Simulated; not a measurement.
# The complex V_Sr-S_Cl in SrCl2 (Fm-3m) at charge −3, part 2 of 2

Aim: the structure, spin and electronic states of V_Sr-S_Cl in SrCl2 (Fm-3m) with charge −3. The model is a cell of 54 host atoms with 1 site emptied and S put on another atom's site.

Plane-wave PAW DFT, PBEsol; relaxation and single points of a defect supercell at fixed charge in a uniform background.

So far: The structure; Relaxing the atoms, PBEsol.

### 3. Single point

Level of this step: plane-wave PAW DFT, PBEsol; single point of a charged defect supercell on the structure relaxed with PBEsol.

The relaxed structure is kept and the sampling changed to a 2×2×2 shifted mesh. This run also reports how far each state near the gap is spread, and the spin density at the nuclei.

The sampling is now a 2×2×2 shifted mesh.

File qm3_M2.point/input.yaml:

```yaml
crystal:
  checkpoint: "../qm3_M2.relax.run"
  host: checkpoint
total_charge: -3
basis:
  ecutwfc: 420
  xc_grid: 2
hamiltonian:
  xc: pbesol
kpoints:
  mp_grid: { grid: [2, 2, 2], shift: [0.5, 0.5, 0.5] }
magnetization:
  spin_polarized: true
  initial_magnetization: 2
  spin_locking: { lock_magnetization: hard }
scf:
  occupations: { method: fermi_dirac, width: 0.01 }
  max_iter: 80
output:
  forces: true
  eigenvalues: true
  charged_corrections:
    epsilon: 3.02
    static_epsilon: 7.8
    defect_position: [0.4375, 0.291667, 0.625]
  eigenstates: { localisation: true }
  populations: true
  efg: {}
checkpoint:
  read: "../qm3_M2.relax.run"
  write: "../qm3_M2.point.run"
  compress: false
  write_wavefunctions: false
  write_every: 100000
```

Command:

```bash
dft run input.yaml --threads 4 --pin off --max-ram 14131MiB --backend cpu --events-out ev --progress --plain --runs-dir out
```

Numbers of over 12 decimals in the logs are rounded to 6 here.

The log of the run:

```text
[...]
crystal.checkpoint: the structure is that of <dir>, a `relax` run, at its step 4: its result, under pbesol at a charge of -3 e; 53 atoms read, 0 with a starting moment; crystal.structure_sha256 for this input is
Sr: output.efg is read without spin–orbit coupling, which moves field gradients at and beside such atoms by some per cent and up to a factor of two; PAW files take it under magnetization.noncollinear and magnetization.spin_orbit
[...]
Crystal: 53 atoms, lattice volume = 1483.219 Å³
Basis set: ecut = 420 eV, 29085 PW (Γ), exchange–correlation on 144×200×200 points (8 copies of the dense FFT grid, shifted against one another)
Bands: 266, of which v1, the nominal top of the filled ones, is band 212 counted from 1 (211 counted from 0)
Symmetry: 1 space group operations
[...]
k-points: 4 of 8 (time reversal used)
[...]
Stability of the state it starts from, as read at its close in the collinear treatment: not read negative (Ritz values of 1 − χ₀K, real part plus size of imaginary part, from 0.50 to 0.66, by its mixing steps under no symmetry); [...]
Starting moments: Σ|m| = 2 μB on 53 of 53 sites; this step starts from the density that it was given
[...]
iter 1 solved again at ethr=1.90e-6 eV; its pass at ethr=3.10e-3 eV (dr2=8.05e-3 eV) is discarded
[...]
SCF iter   8: F=-97488.742898 eV  HF=-97488.742897 eV  |F-HF|=3.10e-8  |Δ(HF+E_count)|=   1.76e-7  Δρ=4.62e-7 (↑4.62e-7 ↓3.56e-7)  dr2=2.69e-8  dr2_m=2.22e-10  M=2.000 μB ∫|m|=2.062 μB  ethr=2.36e-11  ⟨swp⟩=5.4  Hψ=6755  notcnv=0
SCF 1 converged in 8 iterations: F = -97488.742898 eV  dr2 = 2.69e-8
[...]
SCF converged after 8 iterations
[...]
Magnetization: 2.0000 μB (213.0000 up, 211.0000 down)
Absolute magnetization: 2.0601 μB (∫|ρ↑−ρ↓|, with the PAW one-centre terms)
[...]
Per-site moments (μB) at R_I (Å): [(0.013964, 1.206914), (0.00238889, 1.232310), (0.00260514, 1.222403), [... 50 left out ...]
Free energy (F): -97488.742898 eV
[...]
Internal energy: -97488.742825 eV  (E = F + TS)
E sigma→0 (E₀):  -97488.742861 eV
Entropy (-TS):   -0.000072 eV (-0.001 meV/atom)
Fermi energy:    6.548836 (↑ 8.488798, ↓ 4.342697) eV
[...]
--- Forces (eV/Å), atoms counted from 1 ---
  atom   1  Sr    -0.00582096     0.03393238    -0.03931044
  atom   2  Cl     0.00441051    -0.00665904     0.00688820
  [... 2 atoms left out ...]
  atom   5  S      0.00390177     0.00798406     0.01139951
  [... 2 atoms left out ...]
  atom   8  Cl     0.00205458    -0.00887154     0.01088670
  [... 5 atoms left out ...]
  atom  14  Cl     0.00083815     0.01262598    -0.01096193
  [... 1 atom left out ...]
  atom  16  Sr     0.01138930    -0.00259771    -0.00350685
  [... 1 atom left out ...]
  atom  18  Cl    -0.00663204     0.00185648     0.00039457
  [... 13 atoms left out ...]
  atom  32  Cl     0.00278257    -0.00824011    -0.01095909
  [... 1 atom left out ...]
  atom  34  Sr    -0.01227421     0.01315358    -0.01772614
  [... 1 atom left out ...]
  atom  36  Cl     0.00260183    -0.00015649     0.01039212
  [... 3 atoms left out ...]
  atom  40  Sr    -0.01796282    -0.01227432     0.01407546
  [... 1 atom left out ...]
  atom  42  Cl     0.00512695     0.00934081     0.00263858
  [... 11 atoms left out ...]
  max |Σ_I F_I| component: 1.87e-5 eV/Å
--- PAW observables at the nuclei: V_zz in 10²¹ V/m², potentials from the cell's mean, atoms counted from 1 ---
  [... 8 lines on atoms farther from the defect left out ...]
  atom   5  S  V_zz =   +29.773708   η = 0.0036   by run symmetry: allowed
            electrostatic potential = -1631.696958 V   contact ρ = 19703.509681 e/Å³   contact ρ_s (e/Å³): all electrons +0.187851, valence +0.418617
  [... 4 lines on atoms farther from the defect left out ...]
  atom   8  Cl V_zz =    -3.720103   η = 0.0317   by run symmetry: allowed
[...]
atom  14  Cl V_zz =    -3.719132   η = 0.0200   by run symmetry: allowed
[...]
atom  16  Sr V_zz =    +4.134583   η = 0.7283   by run symmetry: allowed
[...]
atom  18  Cl V_zz =    -3.157929   η = 0.0259   by run symmetry: allowed
[...]
atom  32  Cl V_zz =    -3.656327   η = 0.0011   by run symmetry: allowed
[...]
atom  34  Sr V_zz =    -2.236572   η = 0.8369   by run symmetry: allowed
[...]
atom  36  Cl V_zz =    -3.241077   η = 0.0777   by run symmetry: allowed
[...]
atom  40  Sr V_zz =    -2.210098   η = 0.8474   by run symmetry: allowed
[...]
atom  42  Cl V_zz =    -3.242385   η = 0.0752   by run symmetry: allowed
[...]
--- Charged-cell corrections in eV (Makov–Payne, q = -3.000 e, ε = 3.020 of the electrons, 7.800 with the ions) ---
[...]
E_corr1          = +5.276144  (monopole, q²α_M/2εL)
  F Makov-Payne    = n/a  (the rows are of the electrons' constant alone; dft place-levels tells what screens the charge)
[...]
--- Band table (eV; the first three rows and the last of 8) ---
[...]
[... further k-points left out ...]
--- Löwdin populations: 53 sites ---
  site symbol       q [e]    m [muB]
     0     Sr      8.3788     0.0117
     1     Cl      7.7265     0.0006
  [... 2 atoms left out ...]
     4      S      6.7411     0.9075
  [... 2 atoms left out ...]
     7     Cl      7.7265     0.0006
  [... 5 atoms left out ...]
    13     Cl      7.7265     0.0006
  [... 1 atom left out ...]
    15     Sr      8.3831     0.0079
  [... 1 atom left out ...]
    17     Cl      7.7183     0.0150
  [... 13 atoms left out ...]
    31     Cl      7.7297     0.0008
  [... 1 atom left out ...]
    33     Sr      8.3871     0.0092
  [... 1 atom left out ...]
    35     Cl      7.7160     0.0152
  [... 3 atoms left out ...]
    39     Sr      8.3872     0.0093
  [... 1 atom left out ...]
    41     Cl      7.7161     0.0151
  [... 11 atoms left out ...]
  spilling = 0.010785 (of n_electrons = 424.000000)
```

Elapsed: 2.4 min, on 4 threads of Intel Xeon Platinum 8488C (Sapphire Rapids), shared host; peak memory 7.4 GiB.

Under PBEsol at a 2×2×2 shifted mesh the largest force component on this structure is 0.04 eV/Å.

From eigenstates.tsv, first k-point; energies on the run's zero. The participation number counts the atoms that a state is spread over, of 53; bands count from 0.

```csv
spin,band,energy (eV),occupation,participation,largest share on,share
down,205,2.849,1.00,30.7,Cl8,0.07
down,206,2.963,1.00,12.0,Cl14,0.18
down,207,2.967,1.00,8.4,Cl32,0.28
down,208,3.085,1.00,10.7,Cl44,0.20
down,209,3.993,1.00,1.9,S5,0.72
down,210,4.010,1.00,1.9,S5,0.72
down,211,4.673,0.00,1.5,S5,0.81
down,212,8.504,0.00,51.4,Cl17,0.02
down,213,8.672,0.00,41.2,Sr19,0.06
down,214,8.691,0.00,36.5,Sr45,0.06
down,215,8.691,0.00,37.3,Sr1,0.05
up,207,2.958,1.00,8.0,Cl32,0.30
up,208,3.062,1.00,9.6,Cl44,0.24
up,209,3.345,1.00,2.8,S5,0.58
up,210,3.728,1.00,2.0,S5,0.70
up,211,3.745,1.00,2.0,S5,0.70
up,212,8.425,1.00,51.2,Cl17,0.02
up,213,8.601,0.00,41.5,Sr19,0.06
up,214,8.622,0.00,38.7,Sr45,0.05
up,215,8.625,0.00,35.9,Sr45,0.07
up,216,8.726,0.00,45.1,Sr31,0.05
up,217,8.748,0.00,41.7,Sr45,0.05
```

Under PBEsol at the first k-point of a 2×2×2 shifted mesh, the highest filled state is spin up, spread over 51 of 53 atoms, and the lowest empty one, 3.75 eV below it, is spin down, spread over 2 of 53 atoms.

Löwdin populations of the atoms near the centre, and their excess over far atoms of the same element, which can also hold differences between inequivalent host sites (the log counts sites from 0):

```csv
atom,distance from the centre (Å),electrons,excess
S5,1.66,6.741,-
Cl36,2.96,7.716,-0.006
Cl42,2.97,7.716,-0.006
Cl18,2.98,7.718,-0.004
Sr40,3.73,8.387,0.008
Sr34,3.73,8.387,0.008
Sr16,3.78,8.383,0.004
Cl8,3.92,7.727,0.004
```

The largest moments in the atoms' spheres: S5 0.68, Cl33 0.02, Cl9 0.02, Cl15 0.02, Cl36 0.02, Cl42 0.02 μB.

Isotropic hyperfine couplings from the contact spin densities (Fermi contact term with core polarisation, no dipolar part), the largest:

```csv
atom,isotope,distance from the centre (Å),contact spin density (e/Å³),A (MHz)
Sr45,87Sr,7.87,0.938,-13.5
Sr31,87Sr,7.06,0.826,-11.9
Sr10,87Sr,5.03,0.755,-10.9
Sr7,87Sr,5.04,0.743,-10.7
Sr25,87Sr,5.03,0.719,-10.4
Sr13,87Sr,5.04,0.715,-10.3
Sr51,87Sr,6.12,0.705,-10.2
Sr48,87Sr,5.05,0.698,-10.0
Sr4,87Sr,6.17,0.679,-9.8
Sr37,87Sr,6.12,0.673,-9.7
```

### 4. Outcome

```json
{
 "charge": "−3",
 "total moment": "2.00 μB, locked in the input",
 "energy over the lowest state of this charge, uncorrected": "3.50 eV",
 "energy gained in the first finished relaxation of this state as set up": "0.91 eV, from the randomly displaced start",
 "largest displacement from the ideal sites": "0.20 Å",
 "atoms nearest to the centre": "S 1.66, Cl 2.96, Cl 2.97, Cl 2.98, Sr 3.73, Sr 3.73, Sr 3.78 Å",
 "highest filled state at the first k-point": "spin up, spread over 51 of 53 atoms",
 "lowest empty state at the first k-point": "3.75 eV below it, spin down, spread over 2 of 53 atoms"
}
```

What this shows: At charge −3 the cell relaxes by 0.91 eV from its start (a figure that depends in part on that start) in its first finished relaxation; after the last one (PBEsol) atoms stand up to 0.20 Å from the ideal sites; at the first k-point the highest filled state is spread over 51 of 53 atoms and the lowest empty one lies 3.75 eV below it. Another run of this charge, with another spin or start, lies 3.50 eV lower under PBEsol at a 2×2×2 shifted mesh, so this is not the ground state. The energy fell by 0.907 eV from the randomly displaced start; against the sites as typed, Cl44 ends farthest off, by 0.20 Å, once the mean shift is taken out. What this leaves open: PBEsol makes the gap too small and tends to spread out bound carriers.

[Logs are printed without paths, hosts, clocks, repeated set-up lines and the standing remarks that a program may print on its own settings, such as how far it seeks lower states.]

[Hosts, paths, dates, database ids (printed as entryN), source tags and the programs' standing remarks are cut or masked in the printed files.]

[A defect's name tells the site on which it was built; relaxed atoms can leave that site.]

[For some hosts the program warned that the k-mesh of the response run may be too coarse for force constants and the static dielectric constant; such warnings are not shown here.]
